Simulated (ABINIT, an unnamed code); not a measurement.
# Excitons of KBr (Pm-3m): kernels and approximations, part 2 of 3

Aim: the absorption spectrum of KBr (Pm-3m) with electron-hole interaction, and what each part of the kernel does.

ABINIT 10.8.3.22 (patched build) and the unnamed code; LDA and many-body steps on it, plane waves. Known limits of the many-body steps: not at the basis limit; no spin-orbit coupling; coarse k mesh; bindings not settled in the k mesh.

So far. Step 5 (Excitons): The lowest state lies at 4.726 eV, 1.301 eV under the direct gap. Step 6 (Triplet (no exchange term)): The lowest triplet lies at 4.602 eV; without spin-orbit coupling triplets are dark, so no spectrum is read.

## 7. Beyond Tamm-Dancoff

Level of this step: Bethe-Salpeter equation on LDA with a scissors shift, plane waves, norm-conserving pseudopotentials (ABINIT).

Input file run.abi:

```
acell 3*1.0 Angstrom
rprim 
  4.043499000000 0.000000000000 0.000000000000
  0.000000000000 4.043499000000 0.000000000000
  0.000000000000 0.000000000000 4.043499000000
ntypat 2
znucl 19 35
natom 2
typat 1 2
xred 
  0.000000000000 0.000000000000 0.000000000000
  0.500000000000 0.500000000000 0.500000000000
pp_dirpath "pseudos"
pseudos "K.upf, Br.upf"
ecut 32
ngkpt 2 2 2
nshiftk 1
shiftk 0 0 0
kptopt 1
chksymbreak 0
istwfk *1
occopt 1
irdwfk 1
optdriver 99
bs_calctype 1
mbpt_sciss 2.286 eV
bs_loband 6
nband 11
bs_exchange_term 1
bs_coulomb_term 11
bs_coupling 1
bs_algorithm 1
bs_freq_mesh 0 10 0.1 eV
zcut 0.15 eV
ecuteps 3.6
ecutwfn 16
inclvkb 2
irdscr 1
indata_prefix "in"
outdata_prefix "out"
tmpdata_prefix "tmp"
```

The run is started by

```
$ abinit run.abi > log
```

Numbers of over 12 decimals in the logs are rounded to 6 here.

Log:

```text
.Version 10.8.3.22 of ABINIT. v10.8.2 released Aug 2026.

 Symmetries : space group Pm -3 m (#221); Bravais cP (primitive cubic)
[... echo of the input left out ...]
== DATASET  1 ==================================================================
-   mpi_nproc: 1, omp_nthreads: -1 (-1 if OMP is not activated)

--- !DatasetInfo
iteration_state: {dtset: 1, }
dimensions: {natom: 2, nkpt: 4, mband: 11, nsppol: 1, nspinor: 1, nspden: 1, mpw: 1406, }
cutoff_energies: {ecut:  16.0, pawecutdg:  -1.0, }
electrons: {nelect:   1.60000000E+01, charge:   0.00000000E+00, occopt:   1.00000000E+00, tsmear:   1.00000000E-02, }

 Exciton: Calculation of dielectric properties by solving the Bethe-Salpeter equation
 in frequency domain and reciprocal space on a transitions basis set.
 Based on a program developed by L. Reining, V. Olevano, F. Sottile,
 S. Albrecht, and G. Onida. Incorporated in ABINIT by M. Giantomassi.

.Using double precision arithmetic ; gwpc =  8

[... cell and pseudopotentials left out ...]
--------------------------------------------------------------------------------

 ==== K-mesh for the wavefunctions ====
 Number of points in the irreducible wedge :     4
[... list of points left out ...]
 Together with 48 symmetry operations and time-reversal symmetry
 yields     8 points in the full Brillouin Zone.

 ==== Q-mesh for the screening function ====
 Number of points in the irreducible wedge :     4
[... list of points left out ...]
 Together with 48 symmetry operations and time-reversal symmetry
 yields     8 points in the full Brillouin Zone.

 vcoul_init : cutoff-mode = AUXILIARY_FUNCTION
 q-points for optical limit:   1
     1)      0.000010    0.000020    0.000030
 setmesh: FFT mesh size selected  =    20x   20x   20
[...]
q = (  0.000000  1.216120  0.000000) [r.l.u.]
 q = (  0.000000  0.000000  1.216120) [r.l.u.]
 q = (  1.216120  0.000000  0.000000) [r.l.u.]
 q = (  0.000000  1.216120  0.000000) [r.l.u.]
 q = (  0.000000  0.000000  1.216120) [r.l.u.]
 Number of electrons calculated from density =   15.9977; Expected =   16.0000
 average of density, n =  0.035858
 r_s =    1.8812
 omega_plasma =   18.2663 [eV]

. Writing resonant excitonic Hamiltonian on file out_BSR; file size=   0.00 [Gb].
. Writing coupling excitonic Hamiltonian on file out_BSC; file size=   0.00 [Gb].
. Direct diagonalization of the full excitonic Hamiltonian, Matrix size= 144
. Using LAPACK sequential version to solve FHv = ev with H positive definite.
 First excitonic eigenvalue:    4.73 [eV].
 Last  excitonic eigenvalue:   11.12 [eV].

 GW  direct gap       6.03  0.00 [eV]
 EXC direct gap       4.73  0.00 [eV]
 EXC binding energy   1.30  0.00 [eV]

 Excitonic eigenvalues up to the GW energy gap [eV]
 73 (  4.73  0.00)
 74 (  4.73  0.00)
 75 (  4.73  0.00)
 76 (  5.98  0.00)
 77 (  6.00  0.00)
 78 (  6.00  0.00)

 Macroscopic dielectric function:
 omega [eV] <KS_RPA_nlf>  <GW_RPA_nlf>  <BSE>
   0.0000   3.2594   0.0000   2.5867   0.0000   2.9629   0.0000
   0.1000   3.2603   0.0027   2.5870   0.0008   2.9635   0.0018
   0.2000   3.2630   0.0053   2.5878   0.0016   2.9653   0.0036
[...]
0.8000   3.3178   0.0228   2.6043   0.0067   3.0022   0.0151
   0.9000   3.3340   0.0261   2.6090   0.0076   3.0129   0.0173

 Writing KS-RPA macroscopic dielectric function without local fields to file: out_RPA_NLF_MDF
 Writing GW-RPA macroscopic dielectric function without local fields to file: out_GW_NLF_MDF
 Writing EXC Macroscopic dielectric function to file: out_EXC_MDF

== END DATASET(S) ==============================================================
================================================================================

 -outvars: echo values of variables after computation  --------
           etotal      0.0000000000E+00
            nband          11
             nkpt           4
          spgroup         221
 [... the other variables as echoed above ...]

 Calculation completed.
```

Numbers from this step:

```yaml
direct_gap_of_the_transition_levels: 6.027 eV
transitions_in_the_window: 72
lowest_state: 4.73 eV
binding_of_the_lowest_state_below_the_direct_gap: 1.297 eV
coulomb_term_of_one_mesh_cell: 1.404 eV
```

The binding is 0.92 times the screened Coulomb term of one mesh cell (1.40 eV), so it is not shown settled.

The lowest state lies at 4.730 eV, 1.297 eV under the direct gap.

The ε₂ has structure finer than the step of the table below, so its rows give means over 0.5 eV, whole bins alone (the curve runs from 0 to 10 eV). Peaks (eV: height): BSE 4.70: 14.0, 6.80: 12.0, 7.50: 8.79, 9.80: 2.72; no electron-hole interaction 6.00: 8.94, 8.60: 19.7; Kohn-Sham, no shift 3.70: 8.58, 6.30: 19.6, 8.60: 3.67.

Mean over the three Cartesian directions of q; broadening 0.15 eV; transition window only. Limits: finite bands, cutoff and mesh; no spin-orbit coupling; coarse k mesh; exciton not shown settled in the k mesh. The ε₂ by photon energy; means over each step:

| photon energy (eV) | BSE | no electron-hole interaction | Kohn-Sham, no shift |
| --- | --- | --- | --- |
| 0.5 | 0.00924 | 0.00411 | 0.0137 |
| 1.0 | 0.0196 | 0.00851 | 0.0299 |
| 1.5 | 0.0325 | 0.0134 | 0.0523 |
| 2.0 | 0.0504 | 0.0193 | 0.0898 |
| 2.5 | 0.0786 | 0.0268 | 0.171 |
| 3.0 | 0.131 | 0.0370 | 0.462 |
| 3.5 | 0.253 | 0.0521 | 3.69 |
| 4.0 | 0.719 | 0.0769 | 3.50 |
| 4.5 | 6.06 | 0.125 | 0.600 |
| 5.0 | 5.10 | 0.253 | 0.577 |
| 5.5 | 0.805 | 0.950 | 1.84 |
| 6.0 | 0.755 | 5.60 | 8.71 |
| 6.5 | 3.95 | 1.29 | 10.9 |
| 7.0 | 6.70 | 0.513 | 1.45 |
| 7.5 | 5.88 | 0.798 | 1.04 |
| 8.0 | 1.25 | 3.91 | 1.51 |
| 8.5 | 0.533 | 13.4 | 2.39 |
| 9.0 | 1.19 | 4.62 | 1.18 |
| 9.5 | 1.14 | 0.948 | 0.816 |

## 8. RPA with local fields (no direct term)

Edit run.abi of step 7 so:

```diff
@@ -27,8 +27,8 @@
 bs_loband 6
-nband 11
+nband 12
 bs_exchange_term 1
-bs_coulomb_term 11
-bs_coupling 1
-bs_algorithm 1
-bs_freq_mesh 0 10 0.1 eV
+bs_coulomb_term 0
+bs_coupling 0
+bs_algorithm 2
+bs_freq_mesh 0 12 0.1 eV
 zcut 0.15 eV
@@ -38,2 +38,4 @@
 irdscr 1
+bs_haydock_niter 300
+bs_haydock_tol -0.02 0
 indata_prefix "in"
```

The run is started by

```
$ abinit run.abi > log
```

Log:

```text
.Version 10.8.3.22 of ABINIT. v10.8.2 released Aug 2026.

 Symmetries : space group Pm -3 m (#221); Bravais cP (primitive cubic)
[... echo of the input left out ...]
== DATASET  1 ==================================================================
-   mpi_nproc: 1, omp_nthreads: -1 (-1 if OMP is not activated)

--- !DatasetInfo
iteration_state: {dtset: 1, }
dimensions: {natom: 2, nkpt: 4, mband: 12, nsppol: 1, nspinor: 1, nspden: 1, mpw: 1406, }
cutoff_energies: {ecut:  16.0, pawecutdg:  -1.0, }
[...]
0.1000   3.6123   0.0028   2.8666   0.0009   2.7462   0.0008
   0.2000   3.6151   0.0056   2.8675   0.0018   2.7469   0.0015
[...]
0.8000   3.6727   0.0239   2.8853   0.0072   2.7622   0.0062
   0.9000   3.6897   0.0273   2.8904   0.0082   2.7666   0.0070

== END DATASET(S) ==============================================================
================================================================================

 -outvars: echo values of variables after computation  --------
           etotal      0.0000000000E+00
            nband          12
             nkpt           4
          spgroup         221
 [... the other variables as echoed above ...]

 Calculation completed.
```

This step gave:

* direct gap of the transition levels: 6.027 eV
* transitions in the window: 96

## 9. Dielectric constant by perturbation theory

This step: unnamed code; DFT, LDA, linear response to an electric field, plane waves, PAW.

The response to a uniform field gives ε∞, a yardstick for the screening that GW builds on its mesh.

Input file input.yaml:

```yaml
crystal:
  lattice:
    - [4.043499, 0.0, 0.0]
    - [0.0, 4.043499, 0.0]
    - [0.0, 0.0, 4.043499]
  atoms:
    - { symbol: K, position: [0.0, 0.0, 0.0] }
    - { symbol: Br, position: [0.5, 0.5, 0.5] }
kpoints:
  mp_grid: { grid: [6, 6, 6] }
hamiltonian:
  xc: lda
scf:
  occupations: { method: fixed }
dielectric: {}
```

The run is started by

```
$ dft run input.yaml --threads 1 --pin off --max-ram 1382MiB --backend cpu --events-out ev --progress --plain --runs-dir out
```

Log:

```text
Engine: dft, aarch64-unknown-linux-gnu
Pseudopotentials: kind: paw
Pseudopotential: K, paw, valence charge 9, recommended cutoff 420 eV (normal), K.paw
Pseudopotential: Br, paw, valence charge 7, recommended cutoff 420 eV (normal), Br.paw
Functional definition: SPW92
  exchange = slater_x
  correlation = pw_c
Crystal: 2 atoms, lattice volume = 66.111 Å³
[...]
site 0:
         1.21946    0.00000    0.00000
        -0.00000    1.21946    0.00000
         0.00000    0.00000    1.21946
    site 1:
        -1.21946   -0.00000    0.00000
         0.00000   -1.21946    0.00000
         0.00000    0.00000   -1.21946
  Z* charge neutrality: 3.876e-3 e pre-enforcement
  solved inside a basis spanned on kpoints, on 6×6×6 k-points, its susceptibility summed on 10×10×10: ε∞ is read to err by 7.4e-3, Z* by 1.2e-2 e (field_mesh: kpoints solves on kpoints); Z* is corrected for what the basis lacks
[key lines of the parts left out:]
SCF converged after 8 iterations
Free energy (F): -4193.481341 eV
Fermi energy:    2.008487 eV
```

The job ended after 17 s (1 thread; peak memory 0.38 GiB).

The field response gives a mean ε∞ of 2.90, which the model screening below takes as its input.

## 10. Model screening

This step: ABINIT 10.8.3.22 (patched build); Bethe-Salpeter equation on LDA with a scissors shift, plane waves, norm-conserving pseudopotentials.

Edit run.abi of step 8 so:

```diff
@@ -29,3 +29,3 @@
 bs_exchange_term 1
-bs_coulomb_term 0
+bs_coulomb_term 21
 bs_coupling 0
@@ -37,3 +37,4 @@
 inclvkb 2
-irdscr 1
+mdf_epsinf 2.9
+irdden 1
 bs_haydock_niter 300
```

The run is started by

```
$ abinit run.abi > log
```

Log:

```text
.Version 10.8.3.22 of ABINIT. v10.8.2 released Aug 2026.

 Symmetries : space group Pm -3 m (#221); Bravais cP (primitive cubic)
[... echo of the input left out ...]
== DATASET  1 ==================================================================
-   mpi_nproc: 1, omp_nthreads: -1 (-1 if OMP is not activated)

--- !DatasetInfo
iteration_state: {dtset: 1, }
dimensions: {natom: 2, nkpt: 4, mband: 12, nsppol: 1, nspinor: 1, nspden: 1, mpw: 1406, }
cutoff_energies: {ecut:  16.0, pawecutdg:  -1.0, }
[...]
0.1000   3.6123   0.0028   2.8666   0.0009   3.4075   0.0021
   0.2000   3.6151   0.0056   2.8675   0.0018   3.4096   0.0042
[...]
0.8000   3.6727   0.0239   2.8853   0.0072   3.4527   0.0177
   0.9000   3.6897   0.0273   2.8904   0.0082   3.4653   0.0202

== END DATASET(S) ==============================================================
================================================================================

 -outvars: echo values of variables after computation  --------
           etotal      0.0000000000E+00
            nband          12
             nkpt           4
          spgroup         221
 [... the other variables as echoed above ...]

 Calculation completed.
```

Numbers from this step:

| Item | Value |
| --- | --- |
| direct gap of the transition levels | 6.027 eV |
| transitions in the window | 96 |
| Coulomb term of one mesh cell | 1.745 eV |

Mean over the three Cartesian directions of q; broadening 0.15 eV; transition window only. Limits: finite bands, cutoff and mesh; no spin-orbit coupling; coarse k mesh; exciton not shown settled in the k mesh. The ε₂ by photon energy; read off at these points:

| photon energy (eV) | BSE | no electron-hole interaction | Kohn-Sham, no shift |
| --- | --- | --- | --- |
| 0.00 | 0 | 0 | 0 |
| 0.30 | 0.0064 | 0.00267 | 0.0085 |
| 0.60 | 0.013 | 0.0054 | 0.0174 |
| 1.00 | 0.0228 | 0.00917 | 0.031 |
| 1.30 | 0.0313 | 0.0122 | 0.0436 |
| 1.60 | 0.0415 | 0.0156 | 0.0597 |
| 1.90 | 0.0542 | 0.0193 | 0.0817 |
| 2.30 | 0.0776 | 0.0252 | 0.129 |
| 2.60 | 0.103 | 0.0304 | 0.195 |
| 2.90 | 0.143 | 0.0367 | 0.333 |
| 3.20 | 0.209 | 0.0446 | 0.716 |
| 3.50 | 0.335 | 0.0546 | 2.63 |
| 3.90 | 0.842 | 0.0734 | 4.44 |
| 4.20 | 2.78 | 0.0945 | 1.04 |
| 4.50 | 13.0 | 0.127 | 0.559 |
| 4.80 | 2.61 | 0.181 | 0.497 |
| 5.10 | 0.934 | 0.289 | 0.626 |
| 5.50 | 0.616 | 0.757 | 1.45 |
| 5.80 | 0.754 | 2.86 | 5.46 |
| 6.10 | 1.42 | 7.53 | 9.18 |
| 6.40 | 5.30 | 1.42 | 17.4 |
| 6.60 | 12.7 | 0.767 | 5.64 |
| 6.80 | 7.70 | 0.556 | 2.32 |
| 7.10 | 7.12 | 0.503 | 1.12 |
| 7.20 | 9.43 | 0.528 | 1.01 |
| 7.40 | 4.37 | 0.642 | 1.02 |
| 7.70 | 1.23 | 1.14 | 2.41 |
| 8.00 | 0.714 | 3.55 | 2.48 |
| 8.40 | 0.923 | 9.82 | 2.48 |
| 8.70 | 2.96 | 16.5 | 4.07 |
| 9.00 | 1.29 | 3.24 | 7.47 |
| 9.30 | 1.32 | 1.31 | 4.35 |
| 9.60 | 3.12 | 0.970 | 1.32 |
| 9.80 | 6.02 | 1.25 | 1.05 |
| 10.00 | 3.83 | 2.56 | 0.504 |
| 10.20 | 6.94 | 3.62 | 0.312 |
| 10.30 | 5.84 | 2.33 | 0.261 |
| 10.60 | 2.56 | 1.83 | 0.172 |
| 10.90 | 0.735 | 4.71 | 0.126 |
| 11.30 | 0.279 | 7.19 | 0.0897 |
| 11.60 | 0.179 | 4.18 | 0.0726 |
| 11.90 | 0.127 | 1.29 | 0.0603 |

## 11. Empty states on the mesh, 4×4×4 mesh, 22 bands

This step: DFT, LDA, plane waves, norm-conserving pseudopotentials.

Input file run.abi:

```
acell 3*1.0 Angstrom
rprim 
  4.043499000000 0.000000000000 0.000000000000
  0.000000000000 4.043499000000 0.000000000000
  0.000000000000 0.000000000000 4.043499000000
ntypat 2
znucl 19 35
natom 2
typat 1 2
xred 
  0.000000000000 0.000000000000 0.000000000000
  0.500000000000 0.500000000000 0.500000000000
pp_dirpath "pseudos"
pseudos "K.upf, Br.upf"
ecut 32
ngkpt 4 4 4
nshiftk 1
shiftk 0.11 0.21 0.31
kptopt 3
chksymbreak 0
iscf -2
irdden 1
istwfk *1
nband 22
nbdbuf 4
tolwfr 1e-09
nstep 60
prtvol 0
indata_prefix "in"
outdata_prefix "out"
tmpdata_prefix "tmp"
```

The run is started by

```
$ abinit run.abi > log
```

Log:

```text
.Version 10.8.3.22 of ABINIT. v10.8.2 released Aug 2026.

 Symmetries : space group Pm -3 m (#221); Bravais cP (primitive cubic)
[... echo of the input left out ...]
== DATASET  1 ==================================================================
-   mpi_nproc: 1, omp_nthreads: -1 (-1 if OMP is not activated)

--- !DatasetInfo
iteration_state: {dtset: 1, }
dimensions: {natom: 2, nkpt: 64, mband: 22, nsppol: 1, nspinor: 1, nspden: 1, mpw: 3875, }
cutoff_energies: {ecut:  32.0, pawecutdg:  -1.0, }
[...]
-1.00642   -0.43842   -0.40456   -0.40435   -0.40358    0.01851    0.02249    0.02401
   0.17136    0.24378    0.24609    0.37931    0.38061    0.38654    0.47204    0.48028
   0.51457    0.53003    0.54331    0.61475    0.62825    0.64151
 prteigrs : prtvol=0 or 1, do not print more k-points.

== END DATASET(S) ==============================================================
================================================================================

 -outvars: echo values of variables after computation  --------
            nband          22
             nkpt          64
          spgroup         221
 [... the other variables as echoed above ...]

 Calculation completed.
```

Numbers from this step:

```yaml
gap: 3.765 eV
k_of_the_valence_top: 0.0275, -0.4475, -0.4225
k_of_the_conduction_bottom: 0.0275, 0.0525, 0.0775
least_direct_gap: 4.010 eV
k_points_computed: 64
lowest_point_of_the_top_converged_band_above_the_valence_top: 11.30 eV
```

On this mesh the gap is 3.765 eV.

## 12. Denser, shifted k mesh (4×4×4)

This step: Bethe-Salpeter equation on LDA with a scissors shift, plane waves, norm-conserving pseudopotentials.

Edit run.abi of step 11 so:

```diff
@@ -20,10 +20,23 @@
 chksymbreak 0
-iscf -2
+istwfk *1
+occopt 1
+irdwfk 1
+optdriver 99
+bs_calctype 1
+mbpt_sciss 2.286 eV
+bs_loband 6
+nband 14
+bs_exchange_term 1
+bs_coulomb_term 21
+bs_coupling 0
+bs_algorithm 2
+bs_freq_mesh 0 12 0.1 eV
+zcut 0.15 eV
+ecuteps 3
+ecutwfn 16
+inclvkb 2
+mdf_epsinf 2.9
 irdden 1
-istwfk *1
-nband 22
-nbdbuf 4
-tolwfr 1e-09
-nstep 60
-prtvol 0
+bs_haydock_niter 300
+bs_haydock_tol -0.02 0
 indata_prefix "in"
```

The run is started by

```
$ abinit run.abi > log
```

Log:

```text
.Version 10.8.3.22 of ABINIT. v10.8.2 released Aug 2026.

 Symmetries : space group Pm -3 m (#221); Bravais cP (primitive cubic)
[... echo of the input left out ...]
== DATASET  1 ==================================================================
-   mpi_nproc: 1, omp_nthreads: -1 (-1 if OMP is not activated)

--- !DatasetInfo
iteration_state: {dtset: 1, }
dimensions: {natom: 2, nkpt: 64, mband: 14, nsppol: 1, nspinor: 1, nspden: 1, mpw: 1378, }
cutoff_energies: {ecut:  16.0, pawecutdg:  -1.0, }
[...]
0.1000   2.6688   0.0011   2.2529   0.0005   2.4993   0.0008
   0.2000   2.6699   0.0023   2.2533   0.0009   2.5001   0.0016
[...]
0.8000   2.6931   0.0095   2.2624   0.0037   2.5168   0.0068
   0.9000   2.6998   0.0108   2.2650   0.0041   2.5216   0.0077

== END DATASET(S) ==============================================================
================================================================================

 -outvars: echo values of variables after computation  --------
           etotal      0.0000000000E+00
            nband          14
             nkpt          64
          spgroup         221
 [... the other variables as echoed above ...]

 Calculation completed.
```

This step gave:

```
direct gap of the transition levels : 6.295 eV
transitions in the window           : 1152
Coulomb term of one mesh cell       : 0.8724 eV
```

## 13. Empty states on the mesh, 4×4×4 mesh, 22 bands

This step: DFT, LDA, plane waves, norm-conserving pseudopotentials.

Edit run.abi of step 12 so:

```diff
@@ -20,23 +20,10 @@
 chksymbreak 0
+iscf -2
+irdden 1
 istwfk *1
-occopt 1
-irdwfk 1
-optdriver 99
-bs_calctype 1
-mbpt_sciss 2.286 eV
-bs_loband 6
-nband 14
-bs_exchange_term 1
-bs_coulomb_term 21
-bs_coupling 0
-bs_algorithm 2
-bs_freq_mesh 0 12 0.1 eV
-zcut 0.15 eV
-ecuteps 3
-ecutwfn 16
-inclvkb 2
-mdf_epsinf 2.9
-irdden 1
-bs_haydock_niter 300
-bs_haydock_tol -0.02 0
+nband 22
+nbdbuf 4
+tolwfr 1e-09
+nstep 60
+prtvol 0
 indata_prefix "in"
```

The run is started by

```
$ abinit run.abi > log
```

Log:

```text
.Version 10.8.3.22 of ABINIT. v10.8.2 released Aug 2026.

 Symmetries : space group Pm -3 m (#221); Bravais cP (primitive cubic)
[... echo of the input left out ...]
== DATASET  1 ==================================================================
-   mpi_nproc: 1, omp_nthreads: -1 (-1 if OMP is not activated)

--- !DatasetInfo
iteration_state: {dtset: 1, }
dimensions: {natom: 2, nkpt: 64, mband: 22, nsppol: 1, nspinor: 1, nspden: 1, mpw: 3875, }
cutoff_energies: {ecut:  32.0, pawecutdg:  -1.0, }
[...]
-1.00642   -0.43842   -0.40456   -0.40435   -0.40358    0.01851    0.02249    0.02401
   0.17136    0.24378    0.24609    0.37931    0.38061    0.38654    0.47204    0.48028
   0.51457    0.53003    0.54331    0.61475    0.62825    0.64151
 prteigrs : prtvol=0 or 1, do not print more k-points.

== END DATASET(S) ==============================================================
================================================================================

 -outvars: echo values of variables after computation  --------
            nband          22
             nkpt          64
          spgroup         221
 [... the other variables as echoed above ...]

 Calculation completed.
```

Numbers from this step:

| Item | Value |
| --- | --- |
| gap | 3.765 eV |
| k of the valence top | 0.0275, -0.4475, -0.4225 |
| k of the conduction bottom | 0.0275, 0.0525, 0.0775 |
| least direct gap | 4.010 eV |
| k points computed | 64 |
| lowest point of the top converged band, above the valence top | 11.30 eV |

On this mesh the gap is 3.765 eV.

[end of part 2 of 3]

[Paths, hosts, dates, memory and timing lines, banners, echoed tables and standing remarks are left out of the program output.]

[Logs are printed without paths, hosts, clocks, repeated set-up lines and the standing remarks that a program may print on its own settings, such as how far it seeks lower states.]

[Runs of the session that timed out or met a known fault of the program may be left out.]

[Hosts, paths, dates, database ids (printed as entryN), source tags and the programs' standing remarks are cut or masked in the printed files.]

[G0W0 gaps are taken among the corrected bands and points alone; a level outside them can change the order at an edge.]

[Where the unnamed code stands beside ABINIT at settings called matched, ABINIT's density can come from a denser mesh and the files from another edition; pairs whose starting gaps differed by over 0.03 eV were left out, so agreement reads better than it is.]
